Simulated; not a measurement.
## CaAl2Ge2 with Si on a Ge site: unfolded bands

Wanted: the spectral function A(k,E) of CaAl2Ge2 with Si on a Ge site along the parent's path.

Method: DFT, r2SCAN, plane-wave PAW, default files, scalar-relativistic.

### Step 1. The host crystal

The structure is trigonal, space group P-3m1 (No. 164). Conventional cell: a = 4.176 Å, b = 4.176 Å, c = 7.177 Å, α = 90.00°, β = 90.00°, γ = 120.00°. Ge has 4 Al at 2.53 to 2.63 Å and 3 Ca at 3.06 Å nearest. Nearest to Ca lie 6 Ge at 3.06 Å. Nearest to Al lie 4 Ge at 2.53 to 2.63 Å. Farther neighbours are not listed.

Structure file:

```cif
data_structure
_symmetry_space_group_name_H-M 'P-3m1'
_symmetry_Int_Tables_number 164
_cell_length_a 4.1759
_cell_length_b 4.1759
_cell_length_c 7.1767
_cell_angle_alpha 90.000
_cell_angle_beta 90.000
_cell_angle_gamma 120.000
_cell_volume 108.38
loop_
_atom_site_label
_atom_site_type_symbol
_atom_site_symmetry_multiplicity
_atom_site_Wyckoff_symbol
_atom_site_fract_x
_atom_site_fract_y
_atom_site_fract_z
_atom_site_occupancy
Ge1 Ge 2 d 0.66667 0.33333 0.73783 1
Ca1 Ca 1 a 0.00000 0.00000 0.00000 1
Al1 Al 2 d 0.66667 0.33333 0.37070 1
```

### Step 2. The host crystal

The perfect host is the reference for the supercell.

Input file input.yaml:

```yaml
crystal:
  lattice:
    - [4.1759, 0.0, 0.0]
    - [-2.08795, 3.6164354837, 0.0]
    - [0.0, 0.0, 7.1767]
  atoms:
    - { symbol: Ge, position: [0.6666666667, 0.3333333333, 0.73783] }
    - { symbol: Ge, position: [0.3333333333, 0.6666666667, 0.26217] }
    - { symbol: Ca, position: [0.0, 0.0, 0.0] }
    - { symbol: Al, position: [0.6666666667, 0.3333333333, 0.3707] }
    - { symbol: Al, position: [0.3333333333, 0.6666666667, 0.6293] }
kpoints:
  mp_grid: { grid: [12, 12, 6] }
  band_path:
    path:
      - [0.0, 0.0, 0.0]
      - [0.5, 0.0, 0.0]
      - [0.333333, 0.333333, 0.0]
      - [0.0, 0.0, 0.0]
      - [0.0, 0.0, 0.5]
      - [0.5, 0.0, 0.5]
      - [0.333333, 0.333333, 0.5]
    npoints: 11
scf:
  occupations: { method: fermi_dirac, width: 0.05 }
  n_extra_bands: 12
hamiltonian:
  xc: r2scan
  pseudopotentials: { kind: paw }
output:
  forces: true
  stress: true
  dos:
    projected: true
    de: 0.05
    e_range: [-30, 12]
    nscf_kmesh: { grid: [18, 18, 8] }
  fatbands: true
```

Run with:

```console
$ dft run input.yaml --threads 2 --pin off --max-ram 6144MiB --backend cpu --events-out ev --progress --plain --runs-dir out
```

Numbers of over 12 decimals in the logs are rounded to 6 here.

Log:

```text
scf.n_extra_bands = 12 over 22 filled bands (N_el = 44.0): the run solves 34 bands
Engine: dft, aarch64-unknown-linux-gnu
Pseudopotentials: kind: paw
Pseudopotential: Ge, paw, valence charge 14, recommended cutoff 500 eV (meta_gga), Ge.paw
Pseudopotential: Ca, paw, valence charge 10, recommended cutoff 500 eV (meta_gga), Ca.paw
Pseudopotential: Al, paw, valence charge 3, recommended cutoff 500 eV (meta_gga), Al.paw
Functional definition: r2SCAN
  parameter k0 = 0.174
  parameter k1 = 0.065
  parameter a1 = 4.9479
  exchange = r2scan_x(k0 = k0, k1 = k1, a1 = a1)
  correlation = r2scan_c
Crystal: 5 atoms, lattice volume = 108.382 Å³
Basis set: ecut = 500 eV, 2769 PW (Γ), exchange–correlation on 128×128×216 points (64 copies of the dense FFT grid, shifted against one another)
Bands: 34, of which v1, the nominal top of the filled ones, is band 22 counted from 1 (21 counted from 0)
Symmetry: 12 space group operations
Space group: P-3m1 (ITA 164), of the structure as read, at distance tolerance 4.8e-5 Å
k-points: 100 of 864
Non-local potential: Ge, projectors of the file, l = 0: 2, l = 1: 2, l = 2: 3, l = 3: 1
Non-local potential: Ca, projectors of the file, l = 0: 3, l = 1: 2, l = 2: 2
Non-local potential: Al, projectors of the file, l = 0: 2, l = 1: 2, l = 2: 1
PAW form: soft (Blöchl's): semilocal exchange-correlation on the pseudo side does not see the compensation charge
PAW frozen core: Ge, regenerated for the run's functional (the file was generated under x = pbe(κ = 0.804, μ = 0.219515), c = pbe(β = 0.066725))
PAW frozen core: Ca, regenerated for the run's functional (the file was generated under x = pbe(κ = 0.804, μ = 0.219515), c = pbe(β = 0.066725))
PAW frozen core: Al, regenerated for the run's functional (the file was generated under x = pbe(κ = 0.804, μ = 0.219515), c = pbe(β = 0.066725))
PAW one-centre angular grid: Ge, 590 points (default); XC on 160 Gauss nodes
PAW one-centre angular grid: Ca, 302 points (default); XC on 160 Gauss nodes
PAW one-centre angular grid: Al, 302 points (default); XC on 160 Gauss nodes
Initial density: superposition of atomic densities (neutral atoms: chi_scale 0, normalization atom), corrected by the library's trained network
Initial wavefunctions: pseudopotential atomic-orbital guess
Functional: x = r2scan, c = r2scan; τ floored in thin density (d = 2e-4 eV/Å³)
SCF iter   1: F=—  HF=-11510.646997 eV  |F-HF|=—  |Δ(HF+E_count)|=         —  Δρ=5.70e-3  dr2=5.51e-2  dr2_τ=1.84e-2  ethr=1.77e-3  ⟨swp⟩=7.3  Hψ=17345  notcnv=0  defer=106
preconditioner: auto → Kerker (q_TF=auto, 2.348 Å⁻¹)  [metal: Δε(μ)=0.069 eV  Ē_g=9.172 eV  σ=0.050 eV  W_gap=0.33  n_scr=22 (ndim 8)  ℏωp=14.3 eV  f_vac=0.000  D(μ)=0.32/eV (n_scr^D=0)]
SCF iter   2: F=—  HF=-11510.720570 eV  |F-HF|=—  |Δ(HF+E_count)|=   7.36e-2  Δρ=3.25e-3  dr2=2.19e-2  dr2_τ=1.07e-4  ethr=1.25e-4  ⟨swp⟩=2.0  Hψ=7031  notcnv=0  defer=473
SCF iter   3: F=—  HF=-11510.715805 eV  |F-HF|=—  |Δ(HF+E_count)|=   4.76e-3  Δρ=1.59e-3  dr2=5.38e-3  dr2_τ=7.12e-5  ethr=4.98e-5  ⟨swp⟩=2.7  Hψ=4528  notcnv=0  defer=473
SCF iter   4: F=—  HF=-11510.714526 eV  |F-HF|=—  |Δ(HF+E_count)|=   1.28e-3  Δρ=4.24e-4  dr2=2.06e-4  dr2_τ=1.52e-5  ethr=1.22e-5  ⟨swp⟩=2.0  Hψ=4430  notcnv=0  defer=473
SCF iter   5: F=—  HF=-11510.714599 eV  |F-HF|=—  |Δ(HF+E_count)|=   7.27e-5  Δρ=1.11e-4  dr2=2.39e-5  dr2_τ=5.05e-7  ethr=4.67e-7  ⟨swp⟩=2.0  Hψ=3965  notcnv=0  defer=473
SCF iter   6: F=—  HF=-11510.714605 eV  |F-HF|=—  |Δ(HF+E_count)|=   5.56e-6  Δρ=2.32e-5  dr2=9.10e-7  dr2_τ=2.27e-8  ethr=5.43e-8  ⟨swp⟩=2.0  Hψ=4345  notcnv=0  defer=473
SCF iter   7: F=-11510.714605 eV  HF=-11510.714605 eV  |F-HF|=1.76e-8  |Δ(HF+E_count)|=   2.62e-7  Δρ=6.27e-6  dr2=7.09e-8  dr2_τ=8.94e-10  ethr=2.27e-10  ⟨swp⟩=8.8  Hψ=17446  notcnv=0
SCF 1 converged in 7 iterations: F = -11510.714605 eV  dr2 = 7.09e-8
  greatest PAW one-centre occupation: 0.998 electrons in one spin orbital (limit 2), on the Ge atom at site 1 (counted from 0), in its partial waves of l = 2
NSCF: frozen V_eff on 67 k-points
NSCF: frozen V_eff on 266 k-points
SCF converged after 7 iterations
Free energy (F): -11510.714605 eV
Harris-Foulkes:  -11510.714605 eV  (|F-HF|=1.76e-8)
Internal energy: -11510.711628 eV  (E = F + TS)
E sigma→0 (E₀):  -11510.713116 eV
Entropy (-TS):   -0.002977 eV (-0.595 meV/atom)
Fermi energy:    8.016212 eV
--- Per-component energies (eV) ---
  E_band       = -441.797707
  E_kinetic    = 547.961757
  E_local      = -6022.529432  (includes V_loc(G=0)·N_el)
  E_nonlocal   = 921.524169
  E_hartree    = 2600.942873
  E_xc         = -349.677849
  E_vxc        = -393.413521  (∫ρ·V_xc dr)
  E_paw        = -5877.656785  (= ΣΔE_a)
  E_vpaw       = -718.917680  (= ΣTr[D̂ρ^β])
  E_aug_tail   = 0.000023  (compensation charges beyond the density's cutoff)
  E_vtau       = 21.692739  (kinetic-family band-sum trace: ∫τ·v_τ [+ j·A + Jᵃ·Aᵃ] dr)
  E_ewald      = -3328.763970
  E_core_change = -2.512413  (= ΣΔE_core)
  E_smearing   = -0.002977  (= −TS)
  E_closure    = -0.000000  (closes the sum)
  Σ components = -11510.714605   (vs F -11510.714605, Δ=0.00e0)
--- Forces (eV/Å), atoms counted from 1 ---
  atom   1  Ge    -0.00000000     0.00000000    -0.00207044
  atom   2  Ge     0.00000000    -0.00000000     0.00207044
  atom   3  Ca     0.00000000    -0.00000000     0.00000000
  atom   4  Al     0.00000000     0.00000000     0.07257940
  atom   5  Al     0.00000000    -0.00000000    -0.07257940
  max |Σ_I F_I| component: 1.39e-17 eV/Å
--- Stress (GPa, compression-positive) ---
       -0.299833       0.000000      -0.000000
        0.000000      -0.299833       0.000000
       -0.000000       0.000000      -0.650001
  P = ⅓ Tr σ = -0.4166 GPa (-4.166 kbar)
--- Band table (eV; the first three rows and the last of 100) ---
  k-point 0: bands = [... 18 lower, 6.4585, 7.8918, 8.1440, 8.1440, 8.8150, 9.6383, 10.3973, 10.3973, ... 8 higher]
  k-point 1: bands = [... 18 lower, 6.5147, 7.2634, 7.9672, 7.9672, 8.5912, 10.1254, 10.4151, 10.4151, ... 8 higher]
  k-point 2: bands = [... 18 lower, 6.6628, 6.6628, 7.6247, 7.6247, 8.5904, 10.1683, 10.2352, 10.2352, ... 8 higher]
  k-point 99: bands = [... 18 lower, 3.5079, 4.6646, 6.0341, 6.0341, 9.4844, 9.4844, 11.1951, 11.8713, ... 8 higher]
```

Wall time 64 s (2 threads of Arm Neoverse V1, shared host); peak memory 0.94 GiB.

This step gave:

```yaml
free_energy: -11510.7146 eV
energy_at_zero_smearing: -11510.7131 eV
smearing_term_ts: 0.002977 eV
fermi_energy: 8.016 eV
symmetry_operations: 12
pressure: -0.4166 GPa
zero_of_energy: Fermi level
share_of_occupied_states_in_no_projected_shell: 0.0078 of the occupied states in the window
dos_at_the_fermi_level: 0.1427 states/eV/cell
```

Electronic bands along the path, in eV, zero at the Fermi level; # counts the bands kept:

| point | #5 | #6 | #7 | #8 | #9 | #10 | #11 | #12 |
| --- | --- | --- | --- | --- | --- | --- | --- | --- |
| Γ | -1.57 | -0.14 | 0.12 | 0.12 | 0.79 | 1.61 | 2.37 | 2.37 |
| 0.55 of the way | -3.17 | -2.35 | -1.03 | -0.99 | 0.58 | 2.37 | 2.71 | 2.97 |
| M | -3.37 | -2.77 | -2.43 | -1.49 | -0.04 | 2.25 | 2.58 | 3.69 |
| 0.45 of the way | -3.83 | -3.23 | -2.40 | -2.11 | 1.42 | 2.22 | 3.02 | 3.25 |
| K | -4.80 | -2.77 | -2.69 | -2.69 | 1.76 | 3.03 | 3.03 | 3.68 |
| 0.45 of the way | -3.68 | -3.01 | -1.76 | -1.09 | 1.97 | 2.28 | 2.85 | 3.13 |
| Γ | -1.57 | -0.14 | 0.12 | 0.12 | 0.79 | 1.61 | 2.37 | 2.37 |
| 0.55 of the way | -1.43 | -1.43 | -0.28 | -0.28 | 0.55 | 2.16 | 2.27 | 2.27 |
| A | -1.25 | -1.25 | -0.60 | -0.60 | 0.59 | 2.10 | 2.13 | 2.13 |
| 0.55 of the way | -2.85 | -2.36 | -1.77 | -0.98 | 0.88 | 1.67 | 2.16 | 3.10 |
| L | -2.85 | -2.80 | -1.35 | -1.29 | 0.60 | 0.69 | 1.49 | 2.22 |
| 0.55 of the way | -3.94 | -2.83 | -2.31 | -1.54 | 1.24 | 1.42 | 2.37 | 3.33 |
| H | -4.52 | -3.36 | -2.00 | -2.00 | 1.46 | 1.46 | 3.17 | 3.84 |

Of the projections kept (Ge s, Ge p, Ca s, Al s, Al p, not projected), the largest for each band there; the rest of the weight can lie on other orbitals:

| point | #5 | #6 | #7 | #8 | #9 | #10 | #11 | #12 |
| --- | --- | --- | --- | --- | --- | --- | --- | --- |
| Γ | Ge p 0.65 | Ge p 0.75 | Ge p 0.91 | Ge p 0.91 | Al s 0.51 | not projected 0.59 | Al p 0.44 | Al p 0.44 |
| M | Ge p 0.59 | Ge p 0.51 | Ge p 0.59 | Ge p 0.73 | Al s 0.32 | Ge p 0.28 | Al p 0.40 | not projected 0.79 |
| K | Al p 0.52 | Ge p 0.67 | Ge p 0.62 | Ge p 0.62 | Ca s 0.37 | not projected 0.48 | not projected 0.48 | not projected 0.84 |
| Γ | Ge p 0.65 | Ge p 0.75 | Ge p 0.91 | Ge p 0.91 | Al s 0.51 | not projected 0.59 | Al p 0.44 | Al p 0.44 |
| A | Ge p 0.59 | Ge p 0.59 | Ge p 0.86 | Ge p 0.86 | Al s 0.70 | Al s 0.35 | Al p 0.55 | Al p 0.55 |
| L | Ge p 0.53 | Ge p 0.56 | Ge p 0.87 | Ge p 0.75 | Al p 0.43 | Al p 0.47 | Al s 0.32 | Al s 0.29 |

The spectra weight each projected shell by its atomic cross section (Dirac–Hartree–Slater) and angular factor, for unpolarised light with the analyser at 54.7° from the beam. Broadening, on top of any smearing of the DOS itself: a Gaussian of 0.1 eV and a Lorentzian of 0.05 eV plus 0.05 times the binding energy (full widths), Fermi edge at 300 K. Curves are cut 10 eV under the photon energy, above any shell that the free atom's threshold puts out of reach, or at the lower edge of the window: 11.2 eV at 21.2 eV, 26.1 eV at 150 eV, 26.1 eV at 1486.7 eV, 26.1 eV at 5950 eV and 26.1 eV at 9251.7 eV. Dipole terms alone, which is rough above 3 keV; no background, satellites or final-state effects.

How the area divides among the shells (%):

| shell | 21.2 eV | 150 eV | 1486.7 eV | 5950 eV | 9251.7 eV |
| --- | --- | --- | --- | --- | --- |
| Ge 4s | 0.1 | 0.6 | 4.1 | 24.2 | 37.1 |
| Ge 4p | 76.6 | 0.7 | 5.3 | 13.1 | 14.2 |
| Ge 3d | 0.0 | 90.7 | 75.6 | 41.3 | 28.0 |
| Ca 3p | 0.0 | 7.0 | 13.4 | 17.3 | 15.8 |
| Al 3s | 3.3 | 0.3 | 1.1 | 3.2 | 4.0 |
| Al 3p | 3.8 | 0.5 | 0.3 | 0.2 | 0.2 |
| Ca 3d* | 15.8 | 0.2 | 0.0 | 0.0 | 0.0 |

The DOS rests on a finite mesh, so a small value at the Fermi level is uncertain. At the Fermi level the DOS is 0.14 states/eV a cell, a small value.

### Step 3. Relaxing the atoms

System of this step: Ca4Al8SiGe7. The cell holds 20 atoms: 7 Ge, 1 Si, 4 Ca and 8 Al. Cell: a = 8.303 Å, b = 8.303 Å, c = 8.352 Å, α = 104.6°, β = 104.6°, γ = 119.6°. It derives from CaAl2Ge2. How the cell was made: dopant; site: Ge; dopant: Si. Nearest the centre at fractional (0.702, 0.964, 0.667): Si8 at 0.00 Å, Al14 at 2.53 Å, Al15 at 2.53 Å, Al16 at 2.53 Å, Al20 at 2.63 Å, Ca11 at 3.06 Å, Ca12 at 3.06 Å, Ca9 at 3.06 Å.

Atoms near a foreign or missing neighbour move off the ideal sites, so they are relaxed first.

Input file input.yaml:

```yaml
crystal:
  lattice:
    - [-2.08795, 3.6164354837, -7.1767]
    - [-2.08795, 3.6164354837, 7.1767]
    - [8.3518, 0.0, 0.0]
  atoms:
    - { symbol: Ge, position: [0.7977516666, 0.5355816666, 0.3333333334] }
    - { symbol: Ge, position: [0.2977516666, 0.0355816666, 0.3333333334] }
    - { symbol: Ge, position: [0.7977516666, 0.5355816666, 0.8333333333] }
    - { symbol: Ge, position: [0.2977516666, 0.0355816666, 0.8333333333] }
    - { symbol: Ge, position: [0.2022483333, 0.4644183334, 0.1666666666] }
    - { symbol: Ge, position: [0.7022483333, 0.9644183334, 0.1666666666] }
    - { symbol: Ge, position: [0.2022483333, 0.4644183334, 0.6666666666] }
    - { symbol: Si, position: [0.7022483333, 0.9644183334, 0.6666666666] }
    - { symbol: Ca, position: [0.0, 0.0, 0.0] }
    - { symbol: Ca, position: [0.5, 0.5, 0.0] }
    - { symbol: Ca, position: [0.0, 0.0, 0.5] }
    - { symbol: Ca, position: [0.5, 0.5, 0.5] }
    - { symbol: Al, position: [0.9813166667, 0.3520166666, 0.3333333334] }
    - { symbol: Al, position: [0.4813166666, 0.8520166666, 0.3333333334] }
    - { symbol: Al, position: [0.9813166667, 0.3520166666, 0.8333333333] }
    - { symbol: Al, position: [0.4813166666, 0.8520166666, 0.8333333333] }
    - { symbol: Al, position: [0.0186833333, 0.6479833334, 0.1666666666] }
    - { symbol: Al, position: [0.5186833333, 0.1479833334, 0.1666666666] }
    - { symbol: Al, position: [0.0186833333, 0.6479833334, 0.6666666666] }
    - { symbol: Al, position: [0.5186833333, 0.1479833334, 0.6666666666] }
kpoints:
  mp_grid: { grid: [6, 6, 6] }
scf:
  occupations: { method: fermi_dirac, width: 0.05 }
  n_extra_bands: 22
hamiltonian:
  xc: r2scan
  pseudopotentials: { kind: paw }
output:
  forces: true
relax:
  f_tol: 0.04
  max_steps: 40
```

Log:

```text
[...]
Crystal: 20 atoms, lattice volume = 433.526 Å³
Basis set: ecut = 500 eV, 11023 PW (Γ), exchange–correlation on 256×256×256 points (64 copies of the dense FFT grid, shifted against one another)
Bands: 105, of which v1, the nominal top of the filled ones, is band 83 counted from 1 (82 counted from 0)
Symmetry: 2 space group operations
[...]
k-points: 68 of 216 (time reversal used)
[...]
SCF iter   1: F=—  HF=-42378.414460 eV  |F-HF|=—  |Δ(HF+E_count)|=         —  Δρ=5.64e-3  dr2=2.25e-1  dr2_τ=7.50e-2  ethr=1.77e-3  ⟨swp⟩=8.7  Hψ=32314  notcnv=0  defer=187
[...]
SCF iter   6: F=-42378.693615 eV  HF=-42378.693619 eV  |F-HF|=3.67e-6  |Δ(HF+E_count)|=   3.57e-6  Δρ=2.63e-5  dr2=9.18e-6  dr2_τ=1.41e-7  ethr=2.41e-8  ⟨swp⟩=2.3  Hψ=22642  notcnv=0
SCF 1 converged in 6 iterations: F = -42378.693615 eV  dr2 = 9.18e-6
[...]
relax step   1: F+E_penalty+E_count = -42378.69361524 eV  Δ(F+E_penalty+E_count) = +0.000e0 eV  max|allowed force component| = 3.348e-1 eV/Å  Δτ_max = 0.0000 Å  (6 SCF iters, dr2 threshold 4.00e-5 eV, accepted)
[...]
iter 1 solved again at ethr=4.51e-6 eV; its pass at ethr=3.10e-3 eV (dr2=7.48e-3 eV) is discarded
[...]
SCF iter   6: F=-42378.706385 eV  HF=-42378.706387 eV  |F-HF|=2.34e-6  |Δ(HF+E_count)|=   6.15e-7  Δρ=1.40e-5  dr2=1.82e-6  dr2_τ=4.57e-8  ethr=4.22e-9  ⟨swp⟩=4.0  Hψ=19750  notcnv=0
SCF 2 converged in 6 iterations: F = -42378.706385 eV  dr2 = 1.82e-6
[...]
relax step   2: F+E_penalty+E_count = -42378.70638479 eV  Δ(F+E_penalty+E_count) = -1.277e-2 eV  max|allowed force component| = 3.518e-2 eV/Å  Δτ_max = 0.0329 Å  (6 SCF iters, dr2 threshold 7.01e-6 eV, accepted)
[...]
SCF iter   4: F=-42378.706386 eV  HF=-42378.706386 eV  |F-HF|=2.69e-8  |Δ(HF+E_count)|=   9.19e-8  Δρ=1.25e-6  dr2=3.90e-8  dr2_τ=1.38e-9  ethr=6.02e-11  ⟨swp⟩=3.0  Hψ=23176  notcnv=0
SCF 3 converged in 4 iterations: F = -42378.706386 eV  dr2 = 3.90e-8
relax step   3: F+E_penalty+E_count = -42378.70638622 eV  Δ(F+E_penalty+E_count) = -1.428e-6 eV  max|allowed force component| = 3.512e-2 eV/Å  Δτ_max = 0.0000 Å  (4 SCF iters, accepted)
NSCF: frozen V_eff on 68 k-points
the band table was solved once a step of the walk had ended and its energy, with any forces and stress, was formed, with the checks that follow a solve (35263 applications of the Hamiltonian). They found nothing against the state; the energy, forces and stress were not computed again (output.eigenvalues in the input reference)
[...]
SCF iter   2: F=-42378.706386 eV  HF=-42378.706386 eV  |F-HF|=1.70e-8  |Δ(HF+E_count)|=   1.95e-9  Δρ=9.37e-7  dr2=2.51e-8  dr2_τ=5.59e-11  ethr=2.35e-11  ⟨swp⟩=3.0  Hψ=14234  notcnv=0
SCF 4 converged in 2 iterations: F = -42378.706386 eV  dr2 = 2.51e-8
[...]
SCF converged after 2 iterations
Free energy (F): -42378.706386 eV
[...]
Internal energy: -42378.694307 eV  (E = F + TS)
E sigma→0 (E₀):  -42378.700346 eV
Entropy (-TS):   -0.012080 eV (-0.604 meV/atom)
Fermi energy:    7.836099 eV
[...]
--- Forces (eV/Å), atoms counted from 1 ---
  atom   1  Ge     0.00077733     0.00044879     0.02029899
  atom   2  Ge    -0.00506345    -0.00292339     0.02424813
  atom   3  Ge    -0.00059955     0.00663377     0.02711644
  atom   4  Ge     0.00544524    -0.00383611     0.02711644
  atom   5  Ge     0.01432466    -0.01170069    -0.01931651
  atom   6  Ge    -0.00297076     0.01825586    -0.01931651
  atom   7  Ge    -0.01439027    -0.00830823    -0.01661217
  atom   8  Si     0.00284110     0.00164031     0.00052783
  atom   9  Ca     0.02947476     0.01701726    -0.02755372
  atom  10  Ca    -0.00148914    -0.00085976    -0.00351152
  atom  11  Ca    -0.02972351     0.01874948    -0.02203618
  atom  12  Ca     0.00137577    -0.03511605    -0.02203618
  atom  13  Al     0.00123557     0.00071335    -0.00389083
  atom  14  Al    -0.02189138    -0.01263899     0.02046293
  atom  15  Al    -0.00115298     0.02597890     0.01507138
  atom  16  Al     0.02192190    -0.01398796     0.01507138
  atom  17  Al    -0.00920063     0.01444350    -0.00599390
  atom  18  Al     0.00790812    -0.01518973    -0.00599390
  atom  19  Al     0.00908284     0.00524398    -0.01775742
  atom  20  Al    -0.00790918    -0.00456637     0.01392317
  max |Σ_I F_I| component: 1.82e-4 eV/Å
--- Band table (eV; the first three rows and the last of 68) ---
  k-point 0: bands = [... 79 lower, 6.6040, 7.6905, 7.7954, 7.9886, 7.9888, 8.3810, 8.4736, 8.5575, ... 18 higher]
  k-point 1: bands = [... 79 lower, 6.4972, 7.2938, 7.7334, 7.7940, 7.8822, 8.7519, 8.7634, 8.9226, ... 18 higher]
  k-point 2: bands = [... 79 lower, 6.4147, 6.6716, 7.3928, 7.4607, 8.1344, 8.9911, 9.0045, 9.0566, ... 18 higher]
  k-point 67: bands = [... 79 lower, 6.0284, 6.0330, 6.9440, 6.9797, 8.7427, 8.8421, 9.6134, 9.6837, ... 18 higher]
--- Relaxed structure (3 steps of the walk, 3 accepted, 0 SCFs on fresh bases) ---
  F+E_penalty+E_count = -42378.70638622 eV   max|allowed force component| = 3.512e-2 eV/Å
  atoms:
    - { symbol: Ge, position: [0.797798, 0.535561, 0.333360] }
    - { symbol: Ge, position: [0.297958, 0.035652, 0.333610] }
    - { symbol: Ge, position: [0.797808, 0.535008, 0.833192] }
    - { symbol: Ge, position: [0.298184, 0.035383, 0.833192] }
    - { symbol: Ge, position: [0.202290, 0.464551, 0.166615] }
    - { symbol: Ge, position: [0.702063, 0.964324, 0.166615] }
    - { symbol: Ge, position: [0.202291, 0.464495, 0.666786] }
    - { symbol: Si, position: [0.699942, 0.966690, 0.666632] }
    - { symbol: Ca, position: [-0.000793201, -0.000380189, -0.00117339] }
    - { symbol: Ca, position: [0.500063, 0.499838, -9.855717576046086e-5] }
    - { symbol: Ca, position: [-0.000754669, -0.000219408, 0.500636] }
    - { symbol: Ca, position: [0.500855, 0.501391, 0.500636] }
    - { symbol: Al, position: [0.980663, 0.352680, 0.333343] }
    - { symbol: Al, position: [0.481931, 0.853391, 0.335322] }
    - { symbol: Al, position: [0.979046, 0.350302, 0.832319] }
    - { symbol: Al, position: [0.482018, 0.853274, 0.832319] }
    - { symbol: Al, position: [0.019462, 0.647250, 0.166728] }
    - { symbol: Al, position: [0.519478, 0.147266, 0.166728] }
    - { symbol: Al, position: [0.019480, 0.647134, 0.666614] }
    - { symbol: Al, position: [0.520216, 0.146409, 0.666625] }
```

Elapsed: 17 min, on 2 threads; peak memory 3.5 GiB.

Step by step:

| step | energy less that of the first step (eV) | largest force component (eV/Å) |
| --- | --- | --- |
| 1 | 0.0000 | 0.3348 |
| 2 | -0.0128 | 0.0352 |
| 3 | -0.0128 | 0.0351 |

Forces are held to the 2 operations that the run works with; a distortion that breaks them can't arise in this run.

The atoms that moved most (Å):

| atom | dx | dy | dz | length |
| --- | --- | --- | --- | --- |
| Si8 | 0.000 | 0.000 | 0.033 | 0.033 |
| Al20 | 0.000 | 0.000 | -0.022 | 0.022 |
| Al14 | 0.012 | 0.007 | 0.005 | 0.015 |
| Al16 | -0.013 | 0.007 | 0.004 | 0.015 |
| Al15 | 0.000 | -0.014 | 0.004 | 0.015 |
| Al19 | 0.000 | 0.000 | -0.012 | 0.012 |
| Al17 | 0.000 | 0.000 | -0.011 | 0.011 |
| Al18 | 0.000 | 0.000 | -0.011 | 0.011 |

Numbers from this step:

- free energy: -42378.7064 eV
- energy at zero smearing: -42378.7003 eV
- smearing term TS: 0.01208 eV
- Fermi energy: 7.836 eV
- symmetry operations: 2

The relaxation ends 0.6 meV an atom lower, with a largest force component of 0.035 eV/Å.

[end of part 1 of 3]

[Logs are printed without paths, hosts, clocks, repeated set-up lines and the standing remarks that a program may print on its own settings, such as how far it seeks lower states.]

[Hosts, paths, dates, database ids (printed as entryN), source tags and the programs' standing remarks are cut or masked in the printed files.]

[Maps of the electrostatic potential energy from the program leave out the sawtooth potential of an applied field or a dipole correction, so their vacuum need not be flat; work functions include it.]
